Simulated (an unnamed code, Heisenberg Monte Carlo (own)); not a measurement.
# From J_ij to an ordering temperature, by hand: VS2

Task: from a short table of exchange couplings for VS2, derive the molecular field and what follows from it.

Main program and level: unnamed code; PBEsol with U = 1.92 eV on V d; plane-wave spin-polarised DFT, collinear, default PAW files, exchange couplings from one run's states.

In doubt: couplings from runs with rigid moments are approximate, which bears on exchange couplings and what follows from them.

### Step 1. Starting point

The structure is trigonal, space group R-3m (No. 166). Conventional cell: a = 3.269 Å, b = 3.269 Å, c = 18.424 Å, α = 90.00°, β = 90.00°, γ = 120.00°. V has 6 S at 2.36 Å nearest. S has 3 V at 2.36 Å nearest. Farther neighbours and most contacts between anions are not listed.

Coordinates:

```cif
data_structure
_symmetry_space_group_name_H-M 'R-3m:H'
_symmetry_Int_Tables_number 166
_cell_length_a 3.2685
_cell_length_b 3.2685
_cell_length_c 18.4240
_cell_angle_alpha 90.000
_cell_angle_beta 90.000
_cell_angle_gamma 120.000
_cell_volume 170.46
loop_
_atom_site_label
_atom_site_type_symbol
_atom_site_symmetry_multiplicity
_atom_site_Wyckoff_symbol
_atom_site_fract_x
_atom_site_fract_y
_atom_site_fract_z
_atom_site_occupancy
V1 V 3 a 0.00000 0.00000 0.00000 1
S1 S 6 c 0.66667 0.33333 0.07724 1
```

### Step 2. What the run gave

The input, input.yaml:

```yaml
crystal:
  lattice:
    - [1.6342749416, 0.9435490774, 6.1413421183]
    - [-1.6342749416, 0.9435490774, 6.1413421183]
    - [0.0, -1.8870981549, 6.1413421183]
  atoms:
    - { symbol: V, position: [0.0, 0.0, 0.0], spin: 1.1 }
    - { symbol: S, position: [0.74390663, 0.74390663, 0.74390663] }
    - { symbol: S, position: [0.25609337, 0.25609337, 0.25609337] }
magnetization:
  spin_polarized: true
kpoints:
  mp_grid: { grid: [8, 8, 8] }
  band_path:
    path:
      - [0.0, 0.0, 0.0]
      - [0.5, 0.5, 0.5]
      - [0.8175967246, 0.1824032754, 0.5]
      - [0.5, -0.1824032754, 0.1824032754]
      - [0.5, 0.0, 0.0]
      - [0.0, 0.0, 0.0]
      - [0.3412016377, -0.3412016377, 0.0]
    npoints: 11
hamiltonian:
  xc: pbesol
  hubbard:
    sites: [{ species: V, l: d, u_eff: 1.92, starting_ns: occupation_matrices }]
scf:
  occupations: { method: fermi_dirac, width: 0.1 }
  lower_state_search: "off"
output:
  write_bands: true
  eigenstates:
    nscf_kmesh: { grid: [10, 10, 10] }
    top_band: c26
    exchange_couplings: { magnetic: [{ species: V }] }
checkpoint:
  read: ground.run
```

The run is started by

```sh
> dft run input.yaml --threads 2 --pin off --max-ram 5120MiB --backend cpu --events-out ev --progress --plain --runs-dir out
```

Numbers of over 12 decimals in the logs are rounded to 6 here.

The log of the run:

```text
[...]
k-point 0 ↑: bands = [... 9 lower, 6.8097, 6.8097, 6.9424, 7.0427, 8.0593, 8.0593, 10.8920, 10.8920, ... 1 higher]
  k-point 1 ↑: bands = [... 9 lower, 6.0493, 6.4506, 6.8892, 7.1534, 8.0079, 8.3055, 10.2648, 10.7111, ... 1 higher]
  k-point 2 ↑: bands = [... 9 lower, 4.7296, 6.0968, 6.6159, 6.7405, 8.1709, 8.3634, 10.0564, 10.5323, ... 1 higher]
  k-point 64 ↓: bands = [... 9 lower, 5.1061, 7.7996, 7.7996, 8.6611, 8.6611, 9.6202, 11.2942, 11.2942, ... 1 higher]
Occupation matrices written to <dir>
[key lines of the parts left out:]
SCF converged after 15 iterations
Magnetization: 1.0496 μB (13.0248 up, 11.9752 down)
Free energy (F): -4655.729507 eV
Fermi energy:    7.685277 eV
```

It took 5.7 min on 2 threads of Arm Neoverse V2, shared host; peak memory 1.3 GiB.

This run about the ferromagnetic state, at constrained moments, gave the couplings below. The convention is E = −Σ J_ij e_i·e_j over ordered pairs of unit vectors, so every pair counts twice and J > 0 favours parallel moments. The V atoms that carry the moments see the same couplings, so one of them stands for all; s is +1 for neighbours whose moment is parallel in this state and −1 for opposed ones.

```csv
distance (Å),neighbours z,s,J (meV)
3.27,6,+1,9.87
5.66,6,+1,0.868
6.42,6,+1,0.338
6.54,6,+1,0.536
```

Shells beyond 6.54 Å are left out: from this cut on the running sum stays, over the next shells, within 2.5 % of the sum out to 11.7 Å, so closeness to the program's value is partly built in; the exercise shows the formula.

### Step 3. The molecular field

In mean field each spin sees h = 2 J₀ m along its own direction, with J₀ = Σ z s J (the 2 comes from counting each pair twice). For classical unit spins m = coth x − 1/x with x = h/k_BT, which is x/3 for small x, so order sets in at k_BT = 2 J₀/3.

| distance (Å) | z × s × J | term (meV) | running J₀ (meV) | 2 J₀/3k_B (K) |
| --- | --- | --- | --- | --- |
| 3.27 | 6 × (+1) × (9.87) | 59.2 | 59.2 | 458 |
| 5.66 | 6 × (+1) × (0.868) | 5.21 | 64.4 | 498 |
| 6.42 | 6 × (+1) × (0.338) | 2.03 | 66.5 | 514 |
| 6.54 | 6 × (+1) × (0.536) | 3.22 | 69.7 | 539 |

With k_B = 0.08617 meV/K: T = 2 × 69.67 / (3 × 0.08617) = 539 K. The program, summing all shells, gives 557 K.

### Step 4. A magnon energy

A small precession e_i ∝ exp(iq·R_i) about the ferromagnet obeys ħω(q) = (2g/μ)[J(0) − J(q)], without damping, with g = 2, μ = 1.040 the moment in Bohr magnetons that a rotation carries, and J(q) = Σ J cos(q·R). At the point S0, q = (0.341, -0.341, 0.000) in fractions of the reciprocal vectors:

| distance (Å) | z | Σ cos(q·R) | (z − Σ cos) × J (meV) |
| --- | --- | --- | --- |
| 3.27 | 6 | -2.99 | 88.8 |
| 5.66 | 6 | 5.96 | 0.0381 |
| 6.42 | 6 | -0.17 | 2.09 |
| 6.54 | 6 | -2.97 | 4.81 |

The sum is 95.7 meV, so ħω = 4 × 95.69 / 1.040 = 368 meV. The program's branch has 380 meV there.

### Step 5. Energies of other orders

The energy of a collinear order is −Σ z s J a spin, with the signs s of that order. Summed by program over every pair out to 11.7 Å, against the free energies of self-consistent runs at a smearing of 0.1 eV (meV a magnetic atom, above «ferro +»; q in fractions of the reciprocal vectors of the smallest cell):

| typed order | from the couplings | self-consistent | largest moment (μB) |
| --- | --- | --- | --- |
| antiferro q=(1/2,1/2,1/2) +− | 2.79 | 2.86 | 1.13 |
| antiferro q=(0,1/2,1/2) +− | 89.2 | 33.9 | 1.04 |
| antiferro q=(0,0,1/2) +− | 87.9 | 34.2 | 1.04 |

### Step 6. Summary of results

```
J₀ from the table                        : 69.7 meV
mean-field temperature by hand           : 539 K
mean-field temperature of the program    : 557 K
magnon at S0, by hand and by the program : 368 and 380 meV
```

In words: The table gives J₀ = 69.7 meV and a mean-field temperature of 539 K, 3.3 % from the program's value. Summed by distance, the neighbours at 3.27 Å support the order most, with 59.2 meV. The couplings miss the energies of the other orders by up to 163 %; leaving out the last 1 Å of pairs moves the sums by up to 0.0282 meV. Fluctuations lower the estimate: 347 K by Tyablikov, 355 K by Monte Carlo (own code), smoothed heat-capacity peak and 236 K by its susceptibility peak, against 557 K in mean field.

What this leaves open: In sibling runs with other settings (the kind of rotation and strain; 7 of 7 at rigid moments) the mean-field temperature, where this order stays the lowest by its couplings, runs from 355 to 500 K. This exercise is set only for crystals whose listed pairs give the program's mean-field value within 4 %, so that agreement is no test of the method. Temperatures are for classical spins of fixed length. The cell is a computed entry of a database, at its computed volume; whether it is the phase that this substance takes at low temperature was not checked, so the results belong to this structure alone. The program's own search for lower states was off in the run that this rests on. This state has no gap, for one spin at least. Whether the real crystal is a metal was not checked: correlation or a distortion that this level or cell lacks can open a gap in such compounds, and a U can create order in a metal.

[Logs and program files are shortened in this print: banners, set-up blocks, solver, clock and traceback lines can be left out without a mark of their own.]

[Logs are printed without paths, hosts, clocks, repeated set-up lines and the standing remarks that a program may print on its own settings, such as how far it seeks lower states.]

[Hosts, paths, dates, database ids (printed as entryN), source tags and the programs' standing remarks are cut or masked in the printed files.]

[Where a cell is said to come from a database of computed structures, the database is the Materials Project.]
